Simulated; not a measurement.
# Tc of CaSi2 (P-3m1) from its phonons

Aim: the phonon-mediated transition temperature of CaSi2 (P-3m1) at ambient pressure, over a range of μ*. The cell shown first is a relaxed one, from steps not shown here.

Main program and level: unnamed code; DFT PBEsol, scalar-relativistic, plane waves, PAW; PAW set soft_1.

## (1) The cell after earlier relaxation steps

Symmetry: P-3m1, No. 164, trigonal system. The conventional cell has a = 3.876 Å, b = 3.876 Å, c = 4.792 Å, α = 90.00°, β = 90.00°, γ = 120.00°. Nearest to Ca lie 12 Si at 2.99 to 3.59 Å. Si has 3 Si at 2.38 Å and 6 Ca at 2.99 to 3.59 Å nearest. Farther neighbours are not listed.

As a file:

```cif
data_structure
_symmetry_space_group_name_H-M 'P-3m1'
_symmetry_Int_Tables_number 164
_cell_length_a 3.8758
_cell_length_b 3.8758
_cell_length_c 4.7918
_cell_angle_alpha 90.000
_cell_angle_beta 90.000
_cell_angle_gamma 120.000
_cell_volume 62.34
loop_
_atom_site_label
_atom_site_type_symbol
_atom_site_symmetry_multiplicity
_atom_site_Wyckoff_symbol
_atom_site_fract_x
_atom_site_fract_y
_atom_site_fract_z
_atom_site_occupancy
Ca1 Ca 1 a 0.00000 0.00000 0.00000 1
Si1 Si 2 d 0.33333 0.66667 0.41496 1
```

## (2) Resistivity: q 3×3×2, k 6×6×4, scattering 12×12×8

The run that gives the couplings also evaluates McMillan's and Allen and Dynes's formulas and, where asked, the Eliashberg equations, over a range of μ*.

input.yaml reads:

```yaml
crystal:
  lattice:
    - [3.8758464709, 0.0, 0.0]
    - [-1.9379232355, 3.3565815049, 0.0]
    - [0.0, 0.0, 4.7917788721]
  atoms:
    - { symbol: Ca, position: [0.0, 0.0, 0.0] }
    - { symbol: Si, position: [0.3333333333, 0.6666666667, 0.4149618842] }
    - { symbol: Si, position: [0.6666666667, 0.3333333333, 0.5850381158] }
kpoints:
  mp_grid: { grid: [6, 6, 4] }
hamiltonian:
  xc: pbesol
  pseudopotentials: { kind: paw, paw: { folder: soft_1 }, xc_functional: pbe }
scf:
  occupations: { method: methfessel_paxton, width: 0.2 }
output:
  eigenvalues: true
phonons:
  method: dfpt
  qmesh: [3, 3, 2]
  temperatures: { t_max: 1000, t_step: 50 }
  qpath:
    path:
      - [[0.0, 0.0, 0.0], [0.5, 0.0, 0.0], [0.33333333, 0.33333333, 0.0], [0.0, 0.0, 0.0], [0.0, 0.0, 0.5], [0.5, 0.0, 0.5], [0.33333333, 0.33333333, 0.5], [0.0, 0.0, 0.5]]
      - [[0.5, 0.0, 0.5], [0.5, 0.0, 0.0]]
      - [[0.33333333, 0.33333333, 0.5], [0.33333333, 0.33333333, 0.0]]
    npoints: 10
  electrical_resistivity:
    mesh: [12, 12, 8]
    temperatures: [20.0, 50.0, 77.0, 100.0, 150.0, 200.0, 300.0, 400.0, 600.0, 800.0]
  superconductivity: { mesh: [12, 12, 8] }
```

On the command line:

```console
dft run input.yaml --threads 4 --pin off --max-ram 12288MiB --backend cpu --events-out ev --progress --plain --runs-dir out
```

Numbers of over 12 decimals in the logs are rounded to 6 here.

Log:

```text
Warning: phonons: the dynamical matrix that this run interpolates holds no multipole term above the dipole-dipole one, and a site of this crystal is no centre of inversion, so its interpolated transverse optical and acoustic branches and sound speeds can stay off near Gamma, and the density of states and the thermodynamics with them. What a run solves at a wave vector of phonons.qpoints, Gamma apart, where the deck admits one, is free of this, and under fd what a larger phonons.supercell samples
Engine: dft, aarch64-unknown-linux-gnu
Pseudopotentials: kind: paw
Pseudopotential: Ca, paw, valence charge 10, recommended cutoff 420 eV (normal), soft_1/Ca.paw
Pseudopotential: Si, paw, valence charge 4, recommended cutoff 420 eV (normal), soft_1/Si.paw
Functional definition: PBEsol
  exchange = pbesol_x
  correlation = pbesol_c
Crystal: 3 atoms, lattice volume = 62.339 Å³
Basis set: ecut = 420 eV, 1241 PW (Γ), exchange–correlation on 54×54×72 points (8 copies of the dense FFT grid, shifted against one another)
Bands: 13, of which v1, the nominal top of the filled ones, is band 9 counted from 1 (8 counted from 0)
Symmetry: 12 space group operations
k-points: 24 of 144
Non-local potential: Ca, projectors of the file, l = 0: 3, l = 1: 2, l = 2: 2
Non-local potential: Si, projectors of the file, l = 0: 2, l = 1: 2, l = 2: 1
PAW form: soft (Blöchl's): semilocal exchange-correlation on the pseudo side does not see the compensation charge
PAW frozen core: Ca, regenerated for the run's functional, and the local potential with it (the file was generated under x = pbe(κ = 0.804, μ = 0.219515), c = pbe(β = 0.066725))
PAW frozen core: Si, regenerated for the run's functional, and the local potential with it (the file was generated under x = pbe(κ = 0.804, μ = 0.219515), c = pbe(β = 0.066725))
PAW one-centre angular grid: Ca, 110 points (default); XC on 64 Gauss nodes
PAW one-centre angular grid: Si, 110 points (default); XC on 64 Gauss nodes
Initial density: superposition of atomic densities (chi_scale 0.1, normalization cell, long waves kept (reshape's long-wave potential 0.00 eV rms))
Initial wavefunctions: pseudopotential atomic-orbital guess
Functional: x = pbesol(κ = 0.804, μ = 0.123457), c = pbesol(β = 0.046)
SCF iter   1: F=—  HF=-3038.279995 eV  |F-HF|=—  |Δ(HF+E_count)|=         —  Δρ=3.29e-2  dr2=1.09e0  ethr=3.10e-3  ⟨swp⟩=7.1  Hψ=2209  notcnv=0
preconditioner: auto → none  [insulator: Δε(μ)=0.206 eV  Ē_g=6.639 eV  σ=0.200 eV  W_gap=0.73  n_scr=8 (ndim 8)  ℏωp=14.9 eV  f_vac=0.000  D(μ)=0.64/eV (n_scr^D=2)  ε∞_Penn≈6.0]
SCF iter   2: F=—  HF=-3038.001660 eV  |F-HF|=—  |Δ(HF+E_count)|=   2.78e-1  S|Δr|=    0.00e0  Δρ=1.54e-2  dr2=2.19e-1  ethr=3.10e-3  ⟨swp⟩=3.2  Hψ=875  notcnv=0
SCF iter   3: F=—  HF=-3037.948599 eV  |F-HF|=—  |Δ(HF+E_count)|=   5.31e-2  S|Δr|=    0.00e0  Δρ=7.62e-3  dr2=2.57e-2  ethr=1.22e-3  ⟨swp⟩=2.2  Hψ=500  notcnv=0
SCF iter   4: F=—  HF=-3037.945351 eV  |F-HF|=—  |Δ(HF+E_count)|=   3.25e-3  S|Δr|=    0.00e0  Δρ=1.65e-3  dr2=1.31e-3  ethr=1.43e-4  ⟨swp⟩=1.1  Hψ=466  notcnv=0
SCF iter   5: F=—  HF=-3037.945277 eV  |F-HF|=—  |Δ(HF+E_count)|=   7.40e-5  S|Δr|=    0.00e0  Δρ=1.99e-4  dr2=1.77e-5  ethr=7.28e-6  ⟨swp⟩=2.5  Hψ=518  notcnv=0
SCF iter   6: F=—  HF=-3037.945283 eV  |F-HF|=—  |Δ(HF+E_count)|=   6.20e-6  S|Δr|=    0.00e0  Δρ=3.06e-5  dr2=4.89e-7  ethr=9.81e-8  ⟨swp⟩=2.2  Hψ=453  notcnv=0
SCF iter   7: F=—  HF=-3037.945281 eV  |F-HF|=—  |Δ(HF+E_count)|=   2.38e-6  S|Δr|=    0.00e0  Δρ=3.99e-6  dr2=9.66e-9  ethr=2.72e-9  ⟨swp⟩=2.7  Hψ=479  notcnv=0
SCF iter   8: F=—  HF=-3037.945281 eV  |F-HF|=—  |Δ(HF+E_count)|=   2.04e-9  S|Δr|=    0.00e0  Δρ=7.31e-7  dr2=1.78e-10  ethr=5.37e-11  ⟨swp⟩=2.0  Hψ=485  notcnv=0
SCF iter   9: F=-3037.945281 eV  HF=-3037.945281 eV  |F-HF|=0.00e0  |Δ(HF+E_count)|=  6.55e-11  S|Δr|=    0.00e0  Δρ=1.08e-7  dr2=5.34e-12  ethr=1.00e-12  ⟨swp⟩=6.2  Hψ=1483  notcnv=0
SCF 1 converged in 9 iterations: F = -3037.945281 eV  dr2 = 5.34e-12
  greatest PAW one-centre occupation: 0.995 electrons in one spin orbital (limit 2), on the Ca atom at site 0 (counted from 0), in its partial waves of l = 0
Initial density: read from a saved state, or passed on in memory by an earlier SCF of this step, an earlier step, the calling program or the single point that the run made first
iter 1 solved again at ethr=2.62e-7 eV; its pass at ethr=3.10e-3 eV (dr2=4.71e-5 eV) is discarded
[...]
eigensolver tolerance schedule: the retry pair's looser diagonalisation over-reported the residual by 525568.93 of it (diagonalisation noise at an unbounded share of the residual, at the tolerance the schedule requests for it); recorded, not acted on — ethr = c·dr2/N_el stays at c = 1.0e-1
preconditioner: auto → none  [insulator: Δε(μ)=0.137 eV  Ē_g=7.032 eV  σ=0.200 eV  W_gap=0.51  n_scr=8 (ndim 8)  ℏωp=14.9 eV  f_vac=0.000  D(μ)=1.27/eV (n_scr^D=8)  ε∞_Penn≈5.5]
[...]
SCF iter   4: F=-3037.945281 eV  HF=-3037.945281 eV  |F-HF|=3.18e-12  |Δ(HF+E_count)|=  1.36e-12  S|Δr|=    0.00e0  Δρ=7.49e-8  dr2=3.42e-12  ethr=1.00e-12  ⟨swp⟩=2.6  Hψ=688  notcnv=0
SCF 2 converged in 4 iterations: F = -3037.945281 eV  dr2 = 3.42e-12
phonons: the bands overlap, so this run is a metal and interpolates without the dipole-dipole term. If the crystal is really an insulator or semiconductor, its LO-TO splitting is missing
NSCF: frozen V_eff on 24 k-points
WARN: eigensolver did not converge in 7 slots of this pass, the one above among them; of largest residual over every band (k=23): 1 band(s) unlocked (lowest unlocked band 12, counted from 0; max residual 1.82e-3 eV among the unlocked bands, 1.82e-3 eV over every band); of lowest unlocked band (k=0): band 12
NSCF: frozen V_eff on 47 k-points
DFPT response loops at q = (0, 0, 0) (fractional): preconditioner auto → Kerker (q_TF=auto, 2.218 Å⁻¹) (partly filled bands, converged f_vac=0.000); β = 1.00, the filter's whole step (`scf.mixing.beta` (0.50) is not read by the response loops under this deck's `scf.mixing.preconditioner`; to damp them name `kerker` or `kerker_dos`, under which they read `scf.mixing.beta`, and type it under 1.00, their step now; both keys bind the ground state too); Broyden in place of MSR1
NSCF: frozen V_eff on 94 k-points
DFPT response loops at q = (0, 0, -0.5) (fractional): mixed as the last ones told, above
NSCF: frozen V_eff on 168 k-points
DFPT response loops at q = (0, 0.333333, 0) (fractional): mixed as the last ones told, above
NSCF: frozen V_eff on 168 k-points
DFPT response loops at q = (0, 0.333333, -0.5) (fractional): mixed as the last ones told, above
[...]
q = [0.3333, 0.3333, 0.0000] (star 2, 4 solved perturbations in 224 linear systems a pass and spin channel, the states on 78 of 144 k-point pairs; hermiticity 2.87e-8, symmetrization 1.70e-9): 97.52 111.65 111.65 228.26 228.26 240.41 350.52 350.52 407.63
  q = [0.3333, 0.3333, -0.5000] (star 2, 4 solved perturbations in 224 linear systems a pass and spin channel, the states on 78 of 144 k-point pairs; hermiticity 2.18e-8, symmetrization 2.14e-9): 147.45 158.48 158.48 192.27 192.27 206.22 358.67 358.67 424.19
  sum rule: each row above includes the acoustic sum rule's correction from the zone centre's row sums; it moved no ω² by more than (0.37 cm⁻¹)²
  mesh force constants: q→R imaginary residual 0.00e0; ASR residual 2.047e-5 → 0.000e0 eV/Å²; symmetrization residual 1.243e-14 eV/Å²
  interpolated dispersion: 93 rows × 9 modes
  density of states and harmonic sums: on the 18×18×14 q-mesh, interpolated from the force constants of a 3×3×2 supercell (no non-analytic term)
  largest difference from the sums on the solved wave vectors: F 3.78e-2 eV, S 5.21e-5 and C_V 1.43e-5 eV/K
  zero-point energy: 0.129340 eV/cell   skipped modes (ω ≤ 0): 3   left out of the sums: 7.35e-5 of the cell's modes: C_V's classical limit lies that fraction below 3 k_B per atom; for a crystal, a wire or a layer, F and S can be off by more, and a phonons.interpolated_qmesh denser along its periods is the remedy for the sampling
--- Electrical resistivity: potentials and phonons of a 3×3×2 supercell ---
  scattering by harmonic phonons alone, with no dipole-dipole term; scattering by other electrons, impurities, surfaces and spin disorder is left out, and so is spin–orbit coupling
  the resistivity is that of a variational response, whose dependence on the energy is improved iteratively
  at the Fermi level of each mesh (of a tensor a third of its trace):
           mesh   spin    states/(eV spin)  plasma energy (eV)         λ      λ_tr    ħω_log (meV)
        12×12×8                     0.3130              3.6353    0.2305    0.2386          21.371
          6×6×4                     0.3305              2.8782    0.2183    0.2212          23.743
  resistivity on the deck's mesh, µΩ·cm:
     T (K)       trace/3  mesh converged            xx            yy            zz    lowest order   relaxation time
     20.00     2.0676e-2              no     1.9260e-2     1.9260e-2     2.3508e-2       6.5523e-2         2.6762e-2
     50.00     6.6159e-1              no     5.6191e-1     5.6191e-1     8.6096e-1        1.0124e0         6.7959e-1
     77.00      2.0628e0              no      1.7261e0      1.7261e0      2.7361e0        2.6318e0          2.0513e0
    100.00      3.6741e0              no      3.0292e0      3.0292e0      4.9639e0        4.3430e0          3.6185e0
    150.00      7.8025e0              no      6.2797e0      6.2797e0      1.0848e1        8.5209e0          7.6347e0
    200.00      1.2157e1              no      9.6780e0      9.6780e0      1.7114e1        1.2856e1          1.1880e1
    300.00      2.0658e1              no      1.6326e1      1.6326e1      2.9323e1        2.1388e1          2.0187e1
    400.00      2.8827e1              no      2.2727e1      2.2727e1      4.1028e1        2.9693e1          2.8176e1
    600.00      4.4698e1              no      3.5158e1      3.5158e1      6.3777e1        4.6044e1          4.3704e1
    800.00      6.0417e1              no      4.7443e1      4.7443e1      8.6367e1        6.2503e1          5.9094e1
  mean free path at 20 K (of a tensor a third of its trace): 29262 nm by what each carries, 14397 by the Fermi surface alone
  mean free path at 50 K (of a tensor a third of its trace): 657 nm by what each carries, 455 by the Fermi surface alone
  mean free path at 77 K (of a tensor a third of its trace): 188 nm by what each carries, 146 by the Fermi surface alone
  mean free path at 100 K (of a tensor a third of its trace): 101 nm by what each carries, 82.5 by the Fermi surface alone
  mean free path at 150 K (of a tensor a third of its trace): 45.5 nm by what each carries, 39.1 by the Fermi surface alone
  mean free path at 200 K (of a tensor a third of its trace): 28.7 nm by what each carries, 25.2 by the Fermi surface alone
  mean free path at 300 K (of a tensor a third of its trace): 16.7 nm by what each carries, 14.9 by the Fermi surface alone
  mean free path at 400 K (of a tensor a third of its trace): 11.9 nm by what each carries, 10.7 by the Fermi surface alone
  mean free path at 600 K (of a tensor a third of its trace): 7.66 nm by what each carries, 6.89 by the Fermi surface alone
  mean free path at 800 K (of a tensor a third of its trace): 5.66 nm by what each carries, 5.10 by the Fermi surface alone
  the resistivity times a path that all electrons share, by the Fermi surface of the deck's mesh alone (a third of the trace): 3.010e-15 Ω·m²
  not converged in the mesh (λ; λ_tr; the resistivity at 20 K by 48.01 %; the resistivity at 50 K by 43.60 %; the resistivity at 77 K by 64.50 %; the resistivity at 100 K by 76.21 %; the resistivity at 150 K by 91.53 %; the resistivity at 200 K by 98.95 %; the resistivity at 300 K by 104.08 %; the resistivity at 400 K by 104.60 %; the resistivity at 600 K by 102.01 %; the resistivity at 800 K by 98.32 %): between nei [...]
  vibrations of 18 cells: unjudged by the run; compare a larger repeat
  the changes of the potential over all sites missed a rigid shift's by 0.00 % (the site terms' by 0.02 %)
  at the force constants' own smearing the fine mesh and the k-points of their solves give squared frequencies that differ by 16.4 % of the larger at the most, at (0, 0, 0)
--- Superconductivity: potentials and phonons of a 3×3×2 supercell ---
           mesh         λ    ħω_log (meV)  μ* declared at (meV)
        12×12×8    0.2305          21.371               29.152
          6×6×4    0.2183          23.743               30.595
  λ by the species' shares of the modes' patterns: Ca 0.0811, Si 0.1494
  with the Fermi level up to 54.6 meV (the hardest mode) off, states and modes as they are: density of states 0.3054 to 0.3150 /eV of one spin and cell, λ 0.2177 to 0.2380
  transition temperature on the deck's mesh (K), isotropic and anisotropic, restricted to the Fermi surface (FSR) and over the full bandwidth (FBW), and the last with the density of states resolved in a narrower window:
        μ*   McMillan   Allen–Dynes      iso. FSR      iso. FBW    aniso. FSR    aniso. FBW  narrow window
      0.08      0.021         0.021    none_found    none_found    none_found    none_found     none_found
      0.10      0.003         0.003    none_found    none_found    none_found    none_found     none_found
      0.12      0.000         0.000    none_found    none_found    none_found    none_found     none_found
      0.13      0.000         0.000    none_found    none_found    none_found    none_found     none_found
      0.14      0.000         0.000    none_found    none_found    none_found    none_found     none_found
      0.16      0.000         0.000    none_found    none_found    none_found    none_found     none_found
      0.20      0.000         0.000    none_found    none_found    none_found    none_found     none_found
  none_found: no transition down to 0.1 K
  isotope coefficients −∂ln Tc/∂ln M under μ* = 0.13, the force constants as they are, of the isotropic transitions restricted to the Fermi surface and over the full bandwidth: Ca - and -, Si - and -
  not converged in the mesh (λ): between neighbouring meshes, the two finest first, λ moves by 5.31 % and the anisotropic transition temperature over the full bandwidth at μ* = 0.13 by nothing (neither mesh has one); converged means that the two finest part by at most 2.00 % and 5.00 %
  vibrations of 18 cells: unjudged by the run; compare a larger repeat
  the changes of the potential over all sites missed a rigid shift's by 0.00 % (the site terms' by 0.02 %)
  at the force constants' own smearing the fine mesh and the k-points of their solves give squared frequencies that differ by 16.4 % of the larger at the most, at (0, 0, 0)
[key lines of the parts left out:]
SCF converged after 9 iterations
Free energy (F): -3037.945281 eV
Fermi energy:    8.176639 eV
```

It took 6.6 min on 4 threads of Arm Neoverse V1, shared host; peak memory 3.3 GiB; 26 min of CPU time.

Reading the cycles: dr2 is the Hartree energy of the density residual (eV), the measure of convergence; HF is the Harris–Foulkes estimate of the energy, which meets the free energy F at convergence.

Numbers from this step:

- volume per atom: 20.78 Å³/atom
- metallic on mesh: yes
- gap on the k-mesh: 0 eV
- zero point energy: 0.1293 eV/cell
- share of imaginary modes in the plain interpolation between solved wavevectors: 0
- highest frequency, solved or plainly interpolated: 438.8 cm⁻¹
- Debye temperature (second moment): 481 K
- resistivity at 300 K: 20.66 μΩ cm, mean of the axes
- coupling constant λ: 0.2305
- density of states at the Fermi level: 0.313 states/eV a spin and cell
- log mean phonon energy ħω_log: 21.37 meV
- transport coupling constant λ_tr: 0.2422, 0.2422, 0.2314 (xx, yy, zz)
- Drude plasma energy: 3.957, 3.957, 2.887 eV (xx, yy, zz)
- resistivity times mean free path: 25.5, 25.5, 39.29 × 10⁻¹⁶ Ω m² (xx, yy, zz)
- second-moment phonon energy ħω₂: 29.15 meV

An empty cell: under 1 mK by a formula, or no transition down to the floor of the Eliashberg search. Transition temperatures:

| μ* | McMillan Tc (K) | Allen–Dynes Tc (K) |
| --- | --- | --- |
| 0.08 | 0.0209 | 0.021 |
| 0.1 | 0.00342 | 0.00344 |
| 0.12 | - | - |
| 0.13 | - | - |
| 0.14 | - | - |
| 0.16 | - | - |
| 0.2 | - | - |

[end of part 1 of 2]

[Logs are printed without paths, hosts, clocks, repeated set-up lines and the standing remarks that a program may print on its own settings, such as how far it seeks lower states.]

[Hosts, paths, dates, database ids (printed as entryN), source tags and the programs' standing remarks are cut or masked in the printed files.]
